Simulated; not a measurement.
# Charge state 0 of V_C-V_C in C (Fd-3m), part 2 of 2

Aim: the structure, spin and electronic states of V_C-V_C in C (Fd-3m) with charge 0. The model is a cell of 128 host atoms with 2 C taken out.

Plane-wave PAW DFT, PBEsol; relaxation and single points of a defect supercell.

So far: The structure; Relaxation, PBEsol.

## (3) Single point on the relaxed structure

Level of this step: plane-wave PAW DFT, PBEsol; single point of a neutral defect supercell on the structure relaxed with PBEsol; PAW set soft_1.

The relaxed structure is kept and the sampling changed to a 2×2×2 shifted mesh. This run also reports how far each state near the gap is spread, and the spin density at the nuclei.

The sampling is now a 2×2×2 shifted mesh.

Contents of q0_M2.point/input.yaml:

```yaml
crystal:
  checkpoint: "../q0_M2.relax.run"
  host: checkpoint
basis:
  ecutwfc: 420
  xc_grid: 2
hamiltonian:
  xc: pbesol
  pseudopotentials: { kind: paw, paw: { folder: soft_1 }, xc_functional: pbe }
kpoints:
  mp_grid: { grid: [2, 2, 2], shift: [0.5, 0.5, 0.5] }
magnetization:
  spin_polarized: true
  initial_magnetization: 2
  spin_locking: { lock_magnetization: hard }
scf:
  occupations: { method: fermi_dirac, width: 0.01 }
  max_iter: 80
output:
  forces: true
  eigenvalues: true
  charged_corrections:
    epsilon: 5.87
    static_epsilon: 5.87
    defect_position: [0.40625, 0.53125, 0.53125]
  eigenstates: { localisation: true }
  populations: true
  efg: {}
  band_densities: [{ bands: [v1, v1] }, { bands: [c1, c1] }]
  write_density: true
  write_potential: true
  volumetric_format: npy
  elf: true
checkpoint:
  read: "../q0_M2.relax.run"
  write: "../q0_M2.point.run"
  compress: false
  write_wavefunctions: false
  write_every: 100000
```

Launch:

```
dft run input.yaml --threads 4 --pin off --max-ram 15073MiB --backend cpu --events-out ev --progress --plain --runs-dir out
```

Numbers of over 12 decimals in the logs are rounded to 6 here.

The log of the run:

```text
[...]
Warning: at least one further symmetry operation maps every atom of the structure, as the run holds it, onto an atom to within 2.17e-5 (fractional), and is not used: no operation is sought that the atoms, as the run holds them, miss by more than 2.00e-5, [...]
crystal.checkpoint: the structure is that of <dir>, a `relax` run, at its step 6: its result, under pbesol at a charge of 0 e; 126 atoms read, 0 with a starting moment; crystal.structure_sha256 for this input is
[...]
Crystal: 126 atoms, lattice volume = 718.100 Å³
Basis set: ecut = 420 eV, 14163 PW (Γ), exchange–correlation on 144×144×144 points (8 copies of the dense FFT grid, shifted against one another)
Bands: 379, of which v1, the nominal top of the filled ones, is band 252 counted from 1 (251 counted from 0)
Symmetry: 1 space group operations
[...]
k-points: 4 of 8 (time reversal used)
[...]
Stability of the state it starts from, as read at its close in the collinear treatment: not read negative (Ritz values of 1 − χ₀K, real part plus size of imaginary part, from 1.2 to 1.6, by its mixing steps under no symmetry); [...]
Starting moments: Σ|m| = 2 μB on 126 of 126 sites; this step starts from the density that it was given
[...]
iter 1 solved again at ethr=5.56e-6 eV; its pass at ethr=3.10e-3 eV (dr2=2.80e-2 eV) is discarded
[...]
SCF iter  11: F=-31070.918869 eV  HF=-31070.918869 eV  |F-HF|=3.93e-10  |Δ(HF+E_count)|=   1.92e-9  Δρ=1.84e-7 (↑1.84e-7 ↓1.45e-7)  dr2=9.08e-10  dr2_m=5.02e-11  M=2.000 μB ∫|m|=2.152 μB  ethr=3.19e-12  ⟨swp⟩=7.0  Hψ=13182  notcnv=0
SCF 1 converged in 11 iterations: F = -31070.918869 eV  dr2 = 9.08e-10
[...]
SCF converged after 11 iterations
[...]
Magnetization: 2.0000 μB (253.0000 up, 251.0000 down)
Absolute magnetization: 2.1553 μB (∫|ρ↑−ρ↓|, with the PAW one-centre terms)
[...]
Per-site moments (μB) at R_I (Å): [(0.000226038, 0.634590), (0.000216317, 0.634520), (0.000622787, 0.634488), [... 123 left out ...]
Free energy (F): -31070.918869 eV
[...]
Internal energy: -31070.914289 eV  (E = F + TS)
E sigma→0 (E₀):  -31070.916579 eV
Entropy (-TS):   -0.004580 eV (-0.036 meV/atom)
Fermi energy:    14.530545 (↑ 14.530545, ↓ 13.779646) eV
[...]
--- Forces (eV/Å), atoms counted from 1 ---
  atom   1  C      0.02639711     0.03696751     0.03582215
  atom   2  C     -0.02712161    -0.03060171    -0.03051140
  [... 45 atoms left out ...]
  atom  48  C      0.03980652    -0.01663248    -0.02991786
  [... 4 atoms left out ...]
  atom  53  C      0.11575741     0.05668560     0.05474448
  atom  54  C     -0.07820533    -0.03503583     0.19834314
  atom  55  C     -0.03005957    -0.07274791    -0.02492745
  [... 4 atoms left out ...]
  atom  60  C     -0.07834555     0.19961728    -0.03737267
  [... 16 atoms left out ...]
  atom  77  C      0.07781347    -0.19743437     0.03719747
  [... 5 atoms left out ...]
  atom  83  C      0.07717915     0.03758819    -0.19768925
  atom  84  C     -0.11766240    -0.05738663    -0.05689489
  atom  85  C      0.00930708     0.02630577     0.03076378
  [... 5 atoms left out ...]
  atom  91  C      0.00976772     0.03124750     0.02524056
  [... 35 atoms left out ...]
  max |Σ_I F_I| component: 1.01e-5 eV/Å
--- PAW observables at the nuclei: V_zz in 10²¹ V/m², potentials from the cell's mean, atoms counted from 1 ---
  [... 94 lines on atoms farther from the defect left out ...]
  atom  48  C  V_zz =    +0.539859   η = 0.4026   by run symmetry: allowed
            electrostatic potential = -418.911054 V   contact ρ = 860.065740 e/Å³   contact ρ_s (e/Å³): all electrons +0.024047, valence +0.023503
  [... 8 lines on atoms farther from the defect left out ...]
  atom  53  C  V_zz =    +1.235395   η = 0.1196   by run symmetry: allowed
[...]
atom  54  C  V_zz =    +1.241433   η = 0.1539   by run symmetry: allowed
[...]
atom  55  C  V_zz =    +0.522455   η = 0.3717   by run symmetry: allowed
[...]
atom  60  C  V_zz =    +1.240908   η = 0.1536   by run symmetry: allowed
[...]
atom  77  C  V_zz =    +1.241456   η = 0.1533   by run symmetry: allowed
[...]
atom  83  C  V_zz =    +1.241967   η = 0.1532   by run symmetry: allowed
[...]
atom  84  C  V_zz =    +1.234290   η = 0.1192   by run symmetry: allowed
[...]
atom  85  C  V_zz =    +0.542480   η = 0.3730   by run symmetry: allowed
[...]
atom  91  C  V_zz =    +0.542474   η = 0.3736   by run symmetry: allowed
[...]
--- Band table (eV; the first three rows and the last of 8) ---
[...]
[... further k-points left out ...]
--- Löwdin populations: 126 sites ---
  site symbol       q [e]    m [muB]
     0      C      3.9866     0.0004
     1      C      3.9867     0.0004
  [... 45 atoms left out ...]
    47      C      3.9753    -0.0034
  [... 4 atoms left out ...]
    52      C      4.0316     0.2736
    53      C      4.0304     0.2822
    54      C      3.9750    -0.0033
  [... 4 atoms left out ...]
    59      C      4.0303     0.2826
  [... 16 atoms left out ...]
    76      C      4.0304     0.2822
  [... 5 atoms left out ...]
    82      C      4.0304     0.2819
    83      C      4.0316     0.2742
    84      C      3.9748    -0.0031
  [... 5 atoms left out ...]
    90      C      3.9748    -0.0031
  [... 35 atoms left out ...]
  spilling = 0.003492 (of n_electrons = 504.000000)
--- Band densities, each state counted as filled ---
  window                                       electrons  max residual (eV)  cut levels
  bands: [v1, v1]                    1.000000 + 1.000000             2.0e-4           0
  bands: [c1, c1]                    1.000000 + 1.000000             1.9e-4           0
```

Run time: 5 min. Hardware: 4 threads of Arm Neoverse V2, shared host; peak memory 5.4 GiB; 19 min of CPU time.

The column dr2 measures how far the density is from self-consistency, as an energy; F and HF (Harris–Foulkes) agree once it is small.

Under PBEsol at a 2×2×2 shifted mesh the largest force component on this structure is 0.20 eV/Å, so it isn't at rest in these settings.

From eigenstates.tsv, first k-point; energies on the run's zero. The participation number counts the atoms that a state is spread over, of 126; bands count from 0.

| spin | band | energy (eV) | occupation | participation | largest share on | share |
| --- | --- | --- | --- | --- | --- | --- |
| down | 245 | 11.849 | 1.00 | 111.8 | C4 | 0.01 |
| down | 246 | 11.984 | 1.00 | 49.6 | C54 | 0.05 |
| down | 247 | 12.213 | 1.00 | 100.7 | C84 | 0.03 |
| down | 248 | 12.598 | 1.00 | 21.5 | C54 | 0.09 |
| down | 249 | 12.704 | 1.00 | 112.8 | C8 | 0.01 |
| down | 250 | 12.904 | 1.00 | 121.1 | C53 | 0.02 |
| down | 251 | 14.675 | 0.00 | 10.6 | C53 | 0.20 |
| down | 252 | 14.776 | 0.00 | 11.2 | C60 | 0.15 |
| down | 253 | 15.385 | 0.00 | 10.4 | C53 | 0.20 |
| down | 254 | 15.687 | 0.00 | 10.3 | C60 | 0.15 |
| down | 255 | 17.820 | 0.00 | 105.4 | C13 | 0.01 |
| up | 247 | 12.080 | 1.00 | 56.6 | C53 | 0.07 |
| up | 248 | 12.289 | 1.00 | 73.1 | C54 | 0.04 |
| up | 249 | 12.654 | 1.00 | 108.7 | C60 | 0.01 |
| up | 250 | 12.863 | 1.00 | 122.1 | C53 | 0.02 |
| up | 251 | 14.090 | 1.00 | 10.9 | C84 | 0.20 |
| up | 252 | 14.177 | 1.00 | 11.6 | C54 | 0.14 |
| up | 253 | 14.770 | 0.00 | 10.8 | C53 | 0.20 |
| up | 254 | 15.061 | 0.00 | 11.1 | C54 | 0.15 |
| up | 255 | 17.808 | 0.00 | 105.0 | C13 | 0.01 |
| up | 256 | 17.825 | 0.00 | 113.3 | C21 | 0.01 |
| up | 257 | 17.828 | 0.00 | 118.9 | C43 | 0.01 |

Löwdin populations of the atoms near the centre, and their excess over far atoms of the same element, which can also hold differences between inequivalent host sites (the log counts sites from 0):

| atom | distance from the centre (Å) | electrons | excess |
| --- | --- | --- | --- |
| C84 | 2.02 | 4.032 | 0.046 |
| C54 | 2.02 | 4.030 | 0.044 |
| C53 | 2.02 | 4.032 | 0.046 |
| C60 | 2.02 | 4.030 | 0.044 |
| C77 | 2.02 | 4.030 | 0.044 |
| C83 | 2.03 | 4.030 | 0.044 |
| C85 | 2.60 | 3.975 | -0.011 |
| C91 | 2.60 | 3.975 | -0.011 |

The largest moments in the atoms' spheres: C60 0.12, C77 0.12, C54 0.12, C83 0.12, C84 0.12, C53 0.12 μB.

Contact couplings A = (2/3) μ0 ge μB gN μN ρs / (2S h), for each element's most abundant magnetic isotope:

| atom | isotope | distance from the centre (Å) | contact spin density (e/Å³) | A (MHz) |
| --- | --- | --- | --- | --- |
| C84 | 13C | 2.02 | 0.695 | 57.9 |
| C53 | 13C | 2.02 | 0.695 | 57.9 |
| C60 | 13C | 2.02 | 0.684 | 57.0 |
| C54 | 13C | 2.02 | 0.683 | 56.9 |
| C77 | 13C | 2.02 | 0.683 | 56.9 |
| C83 | 13C | 2.03 | 0.683 | 56.9 |
| C116 | 13C | 4.43 | 0.0984 | 8.2 |
| C21 | 13C | 4.43 | 0.0983 | 8.2 |
| C35 | 13C | 4.05 | 0.0918 | 7.7 |
| C71 | 13C | 4.05 | 0.0917 | 7.6 |

Spin density in the ac plane at fractional y = 0.531, through the centre, with atoms of C within 0.45 Å of it.

Ten even steps from '0' (-0.01 e/Å³) to '9' (0.27 e/Å³), each cell a mean:
```
0000000100000000000000000000
1000000000000000000000000000
0000000000000000000000000000
0000010000000000000000000000
0000011000000001000000000000
0000012200000000000000000000
0000027941000000000000000000
0000003652000000000000000000
0000000111000110110000000000
0000011000000145210000000000
0000024310000138810000000000
1000016941000013530000000000
0000012552000000110000000000
0000001011000111000000000000
0000000000000146410000000000
0000000000000039930000000000
0000000000000001210000000000
0000000100000000110000000000
0000000000000000010000000000
0000000000000000000000000000
0000000000000000000000000000
0000000000000000000000000000
0000000000000000000000000000
0000000000000000000000000000
```
Columns run along a (10.1 Å), rows up along c (10.1 Å). Atoms in or near the plane, at fractional coordinates: C at (0.00, 0.00), C at (0.06, 0.06), C at (0.00, 0.25), C at (0.06, 0.31), C at (0.00, 0.50), C at (0.06, 0.56), C at (0.00, 0.75), C at (0.06, 0.81), C at (0.25, 0.00), C at (0.31, 0.06), C at (0.25, 0.25), C at (0.31, 0.31), C at (0.25, 0.50), C at (0.25, 0.76) and more.

ELF in the ac plane at fractional y = 0.531, through the centre, with atoms of C within 0.45 Å of it. It is the smooth field of the valence electrons, not physical close to the nuclei.

Values, 13 rows by 16 columns, each cell a mean:
```
0.64 0.55 0.33 0.54 0.64 0.57 0.33 0.54 0.64 0.56 0.33 0.55 0.64 0.56 0.34 0.55
0.75 0.61 0.33 0.41 0.75 0.62 0.27 0.39 0.75 0.62 0.29 0.38 0.75 0.62 0.29 0.38
0.80 0.49 0.84 0.62 0.80 0.48 0.84 0.65 0.79 0.49 0.84 0.65 0.79 0.50 0.84 0.64
0.58 0.61 0.54 0.61 0.65 0.67 0.54 0.54 0.58 0.60 0.51 0.54 0.58 0.61 0.51 0.54
0.83 0.64 0.20 0.32 0.63 0.52 0.10 0.46 0.85 0.65 0.21 0.39 0.82 0.64 0.18 0.39
0.74 0.43 0.77 0.64 0.55 0.25 0.06 0.32 0.71 0.46 0.77 0.62 0.72 0.44 0.75 0.62
0.60 0.66 0.70 0.54 0.63 0.52 0.07 0.16 0.45 0.59 0.72 0.53 0.60 0.67 0.68 0.53
0.84 0.59 0.16 0.48 0.85 0.66 0.13 0.36 0.68 0.47 0.17 0.46 0.84 0.59 0.15 0.46
0.69 0.45 0.61 0.53 0.69 0.44 0.64 0.58 0.75 0.53 0.66 0.54 0.68 0.46 0.62 0.54
0.69 0.68 0.80 0.57 0.69 0.68 0.79 0.56 0.68 0.65 0.80 0.56 0.69 0.68 0.80 0.56
0.76 0.55 0.21 0.52 0.76 0.56 0.19 0.51 0.76 0.57 0.24 0.52 0.75 0.55 0.20 0.52
0.69 0.54 0.45 0.45 0.69 0.54 0.45 0.45 0.68 0.53 0.44 0.43 0.68 0.54 0.45 0.44
0.80 0.61 0.85 0.61 0.79 0.60 0.86 0.62 0.79 0.60 0.86 0.61 0.79 0.61 0.85 0.60
```
Columns run along a (10.1 Å), rows up along c (10.1 Å). Atoms in or near the plane, at fractional coordinates: C at (0.00, 0.00), C at (0.06, 0.06), C at (0.00, 0.25), C at (0.06, 0.31), C at (0.00, 0.50), C at (0.06, 0.56), C at (0.00, 0.75), C at (0.06, 0.81), C at (0.25, 0.00), C at (0.31, 0.06), C at (0.25, 0.25), C at (0.31, 0.31), C at (0.25, 0.50), C at (0.25, 0.76) and more.

Electrostatic potential energy in the ac plane at fractional y = 0.531, through the centre, with atoms of C within 0.45 Å of it. With pseudopotentials it is smooth inside the atoms' cores, unlike the true potential.

Values in eV, 13 rows by 16 columns, each cell a mean:
```
-22   7  11  -8 -22   7  11  -8 -22   6  11  -8 -22   6  11  -8
 -9  -9  11  10  -9  -8  12  11 -10 -10  11  11 -10  -9  11  11
-12 -31  -8 -16 -15 -31  -5 -10 -12 -30  -5 -12 -13 -30  -6 -12
-27   4   8 -15 -20   6   8 -19 -26   4   8 -18 -26   4   8 -18
 -7   0  14  15  13  16  17  12  -6  -3  12  10  -7   0  13  11
-13 -34  -3   3  14  18  18  17  -3 -33  -5  -2 -13 -34  -3  -2
-25  -1   1 -27 -18  15  18  18  17   8   4 -27 -24  -1   3 -26
 -9   5  13   5 -10   7  16  16  12  13  15   7  -8   5  13   7
-15 -30   3   6 -15 -31   3   6 -10 -26   4   5 -15 -30   3   6
-20 -10  -2 -27 -20  -8  -1 -27 -22 -14  -5 -28 -20 -10  -2 -27
-14   7  13   1 -14   7  13   2 -13   7  12   1 -13   7  13   1
-15 -21   8  10 -14 -21   8  10 -14 -21   8  10 -14 -20   8  10
-15 -21  -6 -22 -15 -21  -6 -21 -15 -21  -5 -22 -15 -21  -6 -22
```
Columns run along a (10.1 Å; values clipped at the 3rd and 97th percentile), rows up along c (10.1 Å). Atoms in or near the plane, at fractional coordinates: C at (0.00, 0.00), C at (0.06, 0.06), C at (0.00, 0.25), C at (0.06, 0.31), C at (0.00, 0.50), C at (0.06, 0.56), C at (0.00, 0.75), C at (0.06, 0.81), C at (0.25, 0.00), C at (0.31, 0.06), C at (0.25, 0.25), C at (0.31, 0.31), C at (0.25, 0.50), C at (0.25, 0.76) and more.

## (4) Outcome

| Quantity | Value |
| --- | --- |
| charge | 0 |
| total moment | 2.00 μB, locked in the input |
| energy gained in the first finished relaxation of this state as set up | 7.80 eV, from the randomly displaced start |
| largest displacement from the ideal sites | 0.09 Å |
| atoms nearest to the centre | C 2.02, C 2.02, C 2.02, C 2.02, C 2.02, C 2.03 Å |
| states at the filling edge | filled in part |

At charge 0 the cell relaxes by 7.80 eV from its start (a figure that depends in part on that start) in its first finished relaxation; after the last one (PBEsol) atoms stand up to 0.09 Å from the ideal sites. place-levels (PBEsol) holds charge 0 at 2 μB (lowest) and 0 μB (0.14 eV over the lowest), and puts (+1/0) at 0.68 eV and (0/−1) at 1.83 eV above the valence top, with a gap of 4.02 eV. The energy fell by 7.802 eV from the randomly displaced start; against the sites as typed, C60 ends farthest off, by 0.09 Å, once the mean shift is taken out. Under PBEsol at a 2×2×2 shifted mesh, some levels at the filling edge are filled in part, under a smearing of 0.01 eV. Keep in mind: PBEsol makes the gap too small and tends to spread out bound carriers; force components of up to 0.20 eV/Å remain in a run at the final settings.

[Logs are printed without paths, hosts, clocks, repeated set-up lines and the standing remarks that a program may print on its own settings, such as how far it seeks lower states.]

[Hosts, paths, dates, database ids (printed as entryN), source tags and the programs' standing remarks are cut or masked in the printed files.]

[A defect's name tells the site on which it was built; relaxed atoms can leave that site.]

[For some hosts the program warned that the k-mesh of the response run may be too coarse for force constants and the static dielectric constant; such warnings are not shown here.]
